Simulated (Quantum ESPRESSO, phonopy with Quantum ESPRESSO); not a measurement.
# BeS (F-43m): phonons against volume

Which modes of BeS drive its thermal expansion?

Experimental results on record:
- heat capacity C_P per formula unit 34.2 J/mol/K and bulk modulus 105 GPa near room temperature (given in “High-Throughput Prediction of Finite-Temperature Properties using the Quasi-Harmonic Approximation”, 2016, arXiv:1603.06924)

Main program and level: Quantum ESPRESSO 7.5; DFT LDA, scalar-relativistic, plane waves, GBRV ultrasoft pseudopotentials.

Most raw output is cut from this account.

The database entry behind the starting cell differs from later determinations by our own check (0.1 to 0.3 % short, probably kX units), so it need not match the best structure at ambient conditions.

### 1. The structure

The structure is cubic, space group F-43m (No. 216). Conventional cell: a = 4.850 Å, b = 4.850 Å, c = 4.850 Å, α = 90.00°, β = 90.00°, γ = 90.00°. Nearest to Be lie 4 S at 2.10 Å. S has 4 Be at 2.10 Å nearest. Farther neighbours and most contacts between anions are not listed.

As a file:

```cif
data_structure
_symmetry_space_group_name_H-M 'P 1'
_symmetry_Int_Tables_number 1
_cell_length_a 3.4295
_cell_length_b 3.4295
_cell_length_c 3.4295
_cell_angle_alpha 60.000
_cell_angle_beta 60.000
_cell_angle_gamma 60.000
_cell_volume 28.52
loop_
_atom_site_label
_atom_site_type_symbol
_atom_site_fract_x
_atom_site_fract_y
_atom_site_fract_z
_atom_site_occupancy
Be1 Be 0.00000 0.00000 0.00000 1
S2 S 0.25000 0.25000 0.25000 1
```

### 2. Probe on a coarse mesh

Before spending time, one coarse run tells the gap and the pressure of the starting cell.

probe.in

```
 &control
    calculation='scf',
    prefix='x',
    outdir='./tmp',
    pseudo_dir='./pseudo',
    tprnfor=.true.,
    tstress=.true.,
    verbosity='high',
 /
 &system
    ibrav=0,
    nat=2,
    ntyp=2,
    ecutwfc=45.0,
    ecutrho=270.0,
    occupations='smearing',
    smearing='gaussian',
    degauss=0.01,
 /
 &electrons
    conv_thr=1.0d-07,
    mixing_beta=0.7,
    electron_maxstep=100,
 /
ATOMIC_SPECIES
 Be      9.0122  Be.upf
 S      32.0600  S.upf
CELL_PARAMETERS angstrom
     0.000000000    2.425000000    2.425000000
     2.425000000    0.000000000    2.425000000
     2.425000000    2.425000000    0.000000000
ATOMIC_POSITIONS crystal
 Be     0.000000000   0.000000000   0.000000000
 S      0.250000000   0.250000000   0.250000000
K_POINTS automatic
 6 6 6 0 0 0
```

Launch:

```console
OMP_NUM_THREADS=1 mpirun -n 8 pw.x -nk 8 -in probe.in > probe.out
```

Run time: 1.3 s. Hardware: 8 MPI ranks of Arm Neoverse V2, shared host; 9.7 s of CPU time.

A gap read on the k-mesh alone can miss the band edges.

This step gave:

```
volume per atom   : 14.26 Å³
pressure          : -3.153 GPa
gap on the k-mesh : 2.895 eV
```

The start is under -3.2 GPa at this level and looks like an insulator or semiconductor on this mesh.

### 3. Relaxation

Phonons are second derivatives about a minimum, so cell and atoms are relaxed first, inside the symmetry of the start.

relax.in

```
 &control
    calculation='vc-relax',
    prefix='x',
    outdir='./tmp',
    pseudo_dir='./pseudo',
    tprnfor=.true.,
    tstress=.true.,
    forc_conv_thr=2.0d-05,
    etot_conv_thr=1.0d-07,
    nstep=40,
 /
 &system
    ibrav=0,
    nat=2,
    ntyp=2,
    ecutwfc=45.0,
    ecutrho=270.0,
    occupations='fixed',
    nbnd=7,
 /
 &electrons
    conv_thr=1.0d-11,
    mixing_beta=0.7,
    electron_maxstep=100,
 /
 &ions
 /
 &cell
    press_conv_thr=0.1,
 /
ATOMIC_SPECIES
 Be      9.0122  Be.upf
 S      32.0600  S.upf
CELL_PARAMETERS angstrom
     0.000000000    2.425000000    2.425000000
     2.425000000    0.000000000    2.425000000
     2.425000000    2.425000000    0.000000000
ATOMIC_POSITIONS crystal
 Be     0.000000000   0.000000000   0.000000000
 S      0.250000000   0.250000000   0.250000000
K_POINTS automatic
 6 6 6 0 0 0
```

Launch:

```console
OMP_NUM_THREADS=1 mpirun -n 8 pw.x -nk 8 -in relax.in > relax.out
```

Wall time 3.8 s (8 MPI ranks).

Step by step:

```
step  energy less that of the first step (eV)  largest force (eV/Å)  volume (Å³)
   1                                   0.0000                0.0000        28.52
   2                                  -0.0068                0.0000        28.07
   3                                  -0.0092                0.0000        27.58
   4                                  -0.0092                0.0000        27.60
   5                                  -0.0092                0.0000        27.60
   6                                  -0.0090                0.0000        27.60
```

```
conventional cell, symmetrised  before  after  change
                         a (Å)   4.850  4.797  -1.1 %
                         b (Å)   4.850  4.797  -1.1 %
                         c (Å)   4.850  4.797  -1.1 %
              volume (Å³/atom)   14.26  13.80  -3.2 %
```

Final coordinates:

```cif
data_structure
_symmetry_space_group_name_H-M 'P 1'
_symmetry_Int_Tables_number 1
_cell_length_a 3.3923
_cell_length_b 3.3923
_cell_length_c 3.3923
_cell_angle_alpha 60.000
_cell_angle_beta 60.000
_cell_angle_gamma 60.000
_cell_volume 27.60
loop_
_atom_site_label
_atom_site_type_symbol
_atom_site_fract_x
_atom_site_fract_y
_atom_site_fract_z
_atom_site_occupancy
Be1 Be 0.00000 0.00000 0.00000 1
S2 S 0.25000 0.25000 0.25000 1
```

Numbers from this step:

| Item | Value |
| --- | --- |
| volume per atom | 13.80 Å³ |
| pressure | -0.01100 GPa |
| gap on the k-mesh | 2.823 eV |

After the last step pw.x solved the final cell once more on a basis chosen for it, which moves the energy without moving the atoms.

### 4. Self-consistent run

A tight ground state at this cell gives the energy of this member; its pressure is the stress at this cutoff, which can carry an offset from the finite basis.

scf.in

```
 &control
    calculation='scf',
    prefix='x',
    outdir='./tmp',
    pseudo_dir='./pseudo',
    tprnfor=.true.,
    tstress=.true.,
 /
 &system
    ibrav=0,
    nat=2,
    ntyp=2,
    ecutwfc=45.0,
    ecutrho=270.0,
    occupations='fixed',
    nbnd=7,
 /
 &electrons
    conv_thr=1.0d-12,
    mixing_beta=0.7,
    electron_maxstep=100,
 /
ATOMIC_SPECIES
 Be      9.0122  Be.upf
 S      32.0600  S.upf
CELL_PARAMETERS angstrom
     0.000000000    2.398716399    2.398716399
     2.398716399    0.000000000    2.398716399
     2.398716399    2.398716399    0.000000000
ATOMIC_POSITIONS crystal
 Be     0.000000000   0.000000000   0.000000000
 S      0.250000000   0.250000000   0.250000000
K_POINTS automatic
 6 6 6 0 0 0
```

Launch:

```console
OMP_NUM_THREADS=1 mpirun -n 8 pw.x -nk 8 -in scf.in > scf.out
```

It took 1.4 s on 8 MPI ranks.

On a basis chosen for the relaxed cell the pressure is -0.011 GPa, small enough for phonons.

### 5. Born charges and dielectric tensor

In a polar crystal the Born charges and ε∞ give the long-range dipole term that a finite supercell misses. They are those of this k-mesh and were not tested on a denser one; where the gap is small they converge slowly, and the LO modes with them.

ph.in

```
phonons
 &inputph
    prefix='x',
    outdir='./tmp',
    fildyn='x.dyn',
    tr2_ph=1.0d-18,
    epsil=.true.,
 /
0.000000000 0.000000000 0.000000000
```

scf.in is that of step 4.

Launch:

```console
OMP_NUM_THREADS=1 mpirun -n 8 ph.x -nk 8 -in ph.in > ph.out
```

It took 12 s on 8 MPI ranks.

This step gave:

- Γ frequencies: -7.45, -7.45, -7.45, 593.3, 593.3, 593.3 cm⁻¹ (negative: imaginary)
- Γ symmetry: T_2 G_15 P_4 I+R, T_2 G_15 P_4 I+R, T_2 G_15 P_4 I+R, T_2 G_15 P_4 I+R, T_2 G_15 P_4 I+R, T_2 G_15 P_4 I+R

ε∞:

```
5.62 0.00 0.00
0.00 5.62 0.00
0.00 0.00 5.62
```

Born charge (rows field, columns displacement), before the sum rule (e), principal values of the symmetric part by kind of site:

```
atom  atoms with these values    low  middle   high   mean
 Be1                        1   1.55    1.55   1.55   1.55
  S2                        1  -1.60   -1.60  -1.60  -1.60
```

In full for S2:

```
-1.60  0.00  0.00
 0.00 -1.60  0.00
 0.00  0.00 -1.60
```

The Born charges sum to zero within 0.053 e; the rest is removed before use. Acoustic frequencies in this log differ from zero by the error of the sum rule, which ph.x does not impose.

### 6. A displaced supercell

One atom (for the harmonic constants) or a pair of atoms (for the cubic ones) is moved by a few hundredths of an ångström; the forces on all atoms give a column of force constants. The threshold is tight because the forces are small.

System of this step: BeS. It takes space group Cm (No. 8, monoclinic). Conventional cell: a = 11.751 Å, b = 6.785 Å, c = 6.785 Å, α = 90.00°, β = 125.26°, γ = 90.00°. Be has 4 S at 2.08 to 2.09 Å nearest. Be has 4 S at 2.06 to 2.08 Å nearest. Be has 4 S at 2.08 Å nearest. Nearest to Be lie 4 S at 2.08 Å. Nearest to Be lie 4 S at 2.08 Å. Farther neighbours and most contacts between anions are not listed.

disp-00002.in

```
 &control
    calculation='scf',
    prefix='x',
    outdir='./tmp',
    pseudo_dir='./pseudo',
    tprnfor=.true.,
    disk_io='none',
 /
 &system
    ibrav=0,
    nat=16,
    ntyp=2,
    ecutwfc=45.0,
    ecutrho=270.0,
    occupations='fixed',
    nbnd=42,
 /
 &electrons
    conv_thr=1.0d-11,
    mixing_beta=0.7,
    electron_maxstep=100,
 /
ATOMIC_SPECIES
 Be      9.0122  Be.upf
 S      32.0600  S.upf
CELL_PARAMETERS angstrom
     0.000000000    4.797432798    4.797432798
     4.797432798    0.000000000    4.797432798
     4.797432798    4.797432798    0.000000000
ATOMIC_POSITIONS crystal
 Be     0.000000000   0.000000000   0.000000000
 Be     0.500000000   0.000000000   0.000000000
 Be     0.000000000   0.500000000   0.000000000
 Be     0.500000000   0.500000000   0.000000000
 Be     0.000000000   0.000000000   0.500000000
 Be     0.500000000   0.000000000   0.500000000
 Be     0.000000000   0.500000000   0.500000000
 Be     0.500000000   0.500000000   0.500000000
 S      0.127947855   0.125000000   0.125000000
 S      0.625000000   0.125000000   0.125000000
 S      0.125000000   0.625000000   0.125000000
 S      0.625000000   0.625000000   0.125000000
 S      0.125000000   0.125000000   0.625000000
 S      0.625000000   0.125000000   0.625000000
 S      0.125000000   0.625000000   0.625000000
 S      0.625000000   0.625000000   0.625000000
K_POINTS automatic
 3 3 3 0 0 0
```

Launch:

```console
OMP_NUM_THREADS=1 mpirun -n 4 pw.x -nk 4 -in disp-00002.in > disp-00002.out
```

Elapsed: 48 s, on 4 MPI ranks; 3.2 min of CPU time.

Numbers from this step:

```yaml
gap_on_the_k_mesh: 2.814 eV
```

Force by atom:

```
atom  x (eV/Å)  y (eV/Å)  z (eV/Å)   size
 Be1     0.039     0.052     0.052  0.083
 Be2    -0.044     0.056     0.056  0.090
 Be3     0.000     0.012     0.012  0.017
 Be4     0.000    -0.001    -0.001  0.001
 Be5     0.000     0.012     0.012  0.017
 Be6     0.000    -0.001    -0.001  0.001
 Be7     0.000     0.000     0.000  0.001
 Be8     0.001     0.000     0.000  0.001
  S9     0.006    -0.175    -0.175  0.247
 S10     0.000     0.029     0.029  0.041
 S11     0.015    -0.004     0.014  0.021
 S12    -0.015     0.013    -0.004  0.021
 S13     0.015     0.014    -0.004  0.021
 S14    -0.015    -0.004     0.013  0.021
 S15     0.000    -0.002    -0.002  0.002
 S16     0.000     0.000     0.000  0.000
```

At this level the gap is 2.81 eV on the k-mesh of the self-consistent run, which can miss the band edges.

### 7. Forces on a displaced cell

disp-00001.in, as its differences from disp-00002.in of step 6:

```diff
@@ -30,3 +30,3 @@
 ATOMIC_POSITIONS crystal
- Be     0.000000000   0.000000000   0.000000000
+ Be     0.002947855   0.000000000   0.000000000
  Be     0.500000000   0.000000000   0.000000000
@@ -38,3 +38,3 @@
  Be     0.500000000   0.500000000   0.500000000
- S      0.127947855   0.125000000   0.125000000
+ S      0.125000000   0.125000000   0.125000000
  S      0.625000000   0.125000000   0.125000000
```

Launch:

```console
OMP_NUM_THREADS=1 mpirun -n 4 pw.x -nk 4 -in disp-00001.in > disp-00001.out
```

The job ended after 67 s (4 MPI ranks).

### 8. Phonons, V/V0 1

This step: DFT LDA, scalar-relativistic, plane waves, GBRV ultrasoft pseudopotentials (phonopy with Quantum ESPRESSO 4.10.0 / 7.5).

It took 67 s on 8 threads.

This step gave:

```yaml
point_group: -43m
highest_frequency: 681.2 cm⁻¹
debye_temperature_from_the_second_moment: 850 K
lowest_frequency_on_the_path: 0 cm⁻¹
zero_point_energy: 0.1551 eV/cell
gamma_frequencies: 0, 0, 0, 593.5, 593.5, 593.5 cm⁻¹ (negative: imaginary)
```

Phonopy, LO-TO term from ph.x's tensors. The phonon branches at the labelled points (cm⁻¹):

```
    point  branch 1  branch 2  branch 3  branch 4  branch 5  branch 6
        Γ         0         0         0       594       594       681
  halfway       154       154       263       570       570       679
        X       229       229       377       542       542       675
  halfway       225       250       370       545       548       664
        U       212       288       352       554       564       639
jump to K       212       288       352       554       564       639
  halfway       130       193       271       581       585       649
        Γ         0         0         0       594       594       681
  halfway       113       113       256       585       585       660
        L       162       162       374       576       576       631
  halfway       194       248       357       564       588       617
        W       262       265       346       547       590       617
  halfway       245       246       364       544       557       654
        X       229       229       377       542       542       675
```

Harmonic. Thermo, by row:

```
T (K)  F_vib (meV/atom)  S (J/mol-atom/K)  C_V (J/mol-atom/K)
    0             77.57                 0                   0
   50             77.51             0.448               1.374
  100             76.77             2.675               5.593
  150             74.61             5.707               9.554
  200             70.82              8.94               12.97
  250             65.35             12.14               15.67
  300             58.26             15.18               17.69
  350             49.65             18.03               19.18
  400             39.62             20.67               20.29
  450             28.27             23.11               21.13
  500              15.7             25.37               21.76
  550                 2             27.46               22.26
  600            -12.74             29.42               22.65
  650            -28.47             31.25               22.96
  700            -45.11             32.96               23.22
  750             -62.6             34.57               23.43
  800            -80.91             36.08                23.6
  850            -99.99             37.52               23.75
  900            -119.8             38.88               23.87
  950            -140.3             40.17               23.98
 1000            -161.4             41.41               24.07
```

The modes has structure finer than the step of the table below, so its rows give means over 20 cm⁻¹, whole bins alone (the curve runs from -10 to 712 cm⁻¹). Peaks (cm⁻¹: height): Be 580.0: 0.0497, 625.4: 0.0176; S 216.9: 0.0133, 348.5: 0.0229, 580.0: 0.0104.

Phonopy on the run's constants, 21x21x21 mesh, Gaussian sigma 5.2 cm⁻¹. Table of modes by wavenumber; means over each step; values in 1/cm⁻¹/cell:

```
wavenumber (cm⁻¹)       Be        S
                0   2.3e-6   1.3e-5
               20   2.2e-5   8.7e-5
               40   8.9e-5   3.1e-4
               60   1.9e-4   7.0e-4
               80   3.5e-4  0.00128
              100   6.0e-4  0.00222
              120   9.2e-4  0.00349
              140  0.00143  0.00555
              160  0.00242  0.00966
              180  0.00295   0.0121
              200  0.00301   0.0128
              220  0.00290   0.0130
              240  0.00204   0.0102
              260  0.00156  0.00902
              280  0.00125  0.00816
              300   5.1e-4  0.00398
              320   4.8e-4  0.00528
              340   6.0e-4   0.0153
              360   2.9e-4   0.0137
              380   1.5e-5  0.00159
              400        0   9.8e-7
              420        0        0
              440        0        0
              460        0        0
              480        0        0
              500        0        0
              520   1.2e-5   2.3e-6
              540  0.00701  0.00172
              560   0.0273  0.00628
              580   0.0417  0.00864
              600  0.00738  0.00119
              620   0.0139   9.6e-4
              640   0.0143   9.6e-4
              660   0.0118  0.00117
              680  0.00497   7.2e-4
              700   3.8e-5   8.0e-6
```

No LO-TO term. The modes at Γ (shares of kinetic energy by element, %):

```
mode  frequency (cm⁻¹)  symmetry  Be %  S %
   1               0.0        T2    22   78
   2               0.0        T2    22   78
   3               0.0        T2    22   78
   4             593.5        T2    78   22
   5             593.5        T2    78   22
   6             593.5        T2    78   22
```

Displacements in mode 5 (593.5 cm⁻¹), the largest set to 1:
```
Be1  1.00  0.00  0.00
S2  -0.28  0.00  0.00
```

No mode is imaginary beyond numerical noise along the path.

The time given is that of the 2 pw.x runs on displaced cells behind this step.

### 9. Ground state at this cell, V/V0 1.015

This step: DFT LDA, scalar-relativistic, plane waves, GBRV ultrasoft pseudopotentials (Quantum ESPRESSO 7.5).

System of this step: BeS. Symmetry: F-43m, No. 216, cubic system. The conventional cell has a = 4.821 Å, b = 4.821 Å, c = 4.821 Å, α = 90.00°, β = 90.00°, γ = 90.00°. Nearest to Be lie 4 S at 2.09 Å. S has 4 Be at 2.09 Å nearest. Farther neighbours and most contacts between anions are not listed.

scf.in: that of step 5 with these lines changed.

```diff
@@ -26,5 +26,5 @@
 CELL_PARAMETERS angstrom
-     0.000000000    2.398716399    2.398716399
-     2.398716399    0.000000000    2.398716399
-     2.398716399    2.398716399    0.000000000
+     0.000000000    2.410650508    2.410650508
+     2.410650508    0.000000000    2.410650508
+     2.410650508    2.410650508    0.000000000
 ATOMIC_POSITIONS crystal
```

Launch:

```console
OMP_NUM_THREADS=1 mpirun -n 8 pw.x -nk 8 -in scf.in > scf.out
```

It took 1.4 s on 8 MPI ranks.

At this level the gap is 2.86 eV on the k-mesh of the self-consistent run, which can miss the band edges.

### 10. Born charges and dielectric tensor

ph.in is that of step 5.

scf.in is that of step 9.

Launch:

```console
OMP_NUM_THREADS=1 mpirun -n 8 ph.x -nk 8 -in ph.in > ph.out
```

Wall time 12 s (8 MPI ranks); 94 s of CPU time.

ε∞:

```
5.59 0.00 0.00
0.00 5.59 0.00
0.00 0.00 5.59
```

The Born charges sum to zero within 0.051 e; the rest is removed before use. Acoustic frequencies in this log differ from zero by the error of the sum rule, which ph.x does not impose.

### 11. A displaced supercell

System of this step: BeS. It takes space group Cm (No. 8, monoclinic). Conventional cell: a = 11.810 Å, b = 6.818 Å, c = 6.818 Å, α = 90.00°, β = 125.26°, γ = 90.00°. Be has 4 S at 2.07 to 2.10 Å nearest. Be has 4 S at 2.09 Å nearest. Nearest to Be lie 4 S at 2.09 Å. Be has 4 S at 2.09 Å nearest. Farther neighbours and most contacts between anions are not listed.

disp-00001.in: that of step 7 with these lines changed.

```diff
@@ -26,7 +26,7 @@
 CELL_PARAMETERS angstrom
-     0.000000000    4.797432798    4.797432798
-     4.797432798    0.000000000    4.797432798
-     4.797432798    4.797432798    0.000000000
+     0.000000000    4.821301016    4.821301016
+     4.821301016    0.000000000    4.821301016
+     4.821301016    4.821301016    0.000000000
 ATOMIC_POSITIONS crystal
- Be     0.002947855   0.000000000   0.000000000
+ Be     0.002933261   0.000000000   0.000000000
  Be     0.500000000   0.000000000   0.000000000
```

Launch:

```console
OMP_NUM_THREADS=1 mpirun -n 4 pw.x -nk 4 -in disp-00001.in > disp-00001.out
```

Wall time 61 s (4 MPI ranks).

### 12. Lattice dynamics at this volume, V/V0 1.015

This step: DFT LDA, scalar-relativistic, plane waves, GBRV ultrasoft pseudopotentials (phonopy with Quantum ESPRESSO 4.10.0 / 7.5).

Run time: 61 s. Hardware: 8 threads.

No mode is imaginary beyond numerical noise along the path. The highest zone-centre mode (no LO–TO term) moved by -2.1 % for a volume change of +1.5 %.

The time given is that of the 2 pw.x runs on displaced cells behind this step.

### 13. Ground state at this cell, V/V0 0.985

This step: DFT LDA, scalar-relativistic, plane waves, GBRV ultrasoft pseudopotentials (Quantum ESPRESSO 7.5).

System of this step: BeS. It takes space group F-43m (No. 216, cubic). Conventional cell: a = 4.773 Å, b = 4.773 Å, c = 4.773 Å, α = 90.00°, β = 90.00°, γ = 90.00°. Nearest to Be lie 4 S at 2.07 Å. Nearest to S lie 4 Be at 2.07 Å. Farther neighbours and most contacts between anions are not listed.

scf.in: that of step 10 with these lines changed.

```diff
@@ -26,5 +26,5 @@
 CELL_PARAMETERS angstrom
-     0.000000000    2.410650508    2.410650508
-     2.410650508    0.000000000    2.410650508
-     2.410650508    2.410650508    0.000000000
+     0.000000000    2.386662344    2.386662344
+     2.386662344    0.000000000    2.386662344
+     2.386662344    2.386662344    0.000000000
 ATOMIC_POSITIONS crystal
```

Launch:

```console
OMP_NUM_THREADS=1 mpirun -n 8 pw.x -nk 8 -in scf.in > scf.out
```

The job ended after 1.5 s (8 MPI ranks).

The run ends at a pressure of 1.58 GPa.

### 14. Born charges and dielectric tensor

ph.in is that of step 10.

scf.in is that of step 13.

Launch:

```console
OMP_NUM_THREADS=1 mpirun -n 8 ph.x -nk 8 -in ph.in > ph.out
```

Elapsed: 12 s, on 8 MPI ranks; 92 s of CPU time.

ε∞:

```
5.65 0.00 0.00
0.00 5.65 0.00
0.00 0.00 5.65
```

The Born charges sum to zero within 0.055 e; the rest is removed before use. Acoustic frequencies in this log differ from zero by the error of the sum rule, which ph.x does not impose.

[end of part 1 of 3]

[Logs are printed without paths, hosts, clocks, repeated set-up lines and the standing remarks that a program may print on its own settings, such as how far it seeks lower states.]

[Hosts, paths, dates, database ids (printed as entryN), source tags and the programs' standing remarks are cut or masked in the printed files.]

[A step with changed settings may run another functional than the one named; its input shows which.]

[Of the runs on displaced cells, only some may be shown.]
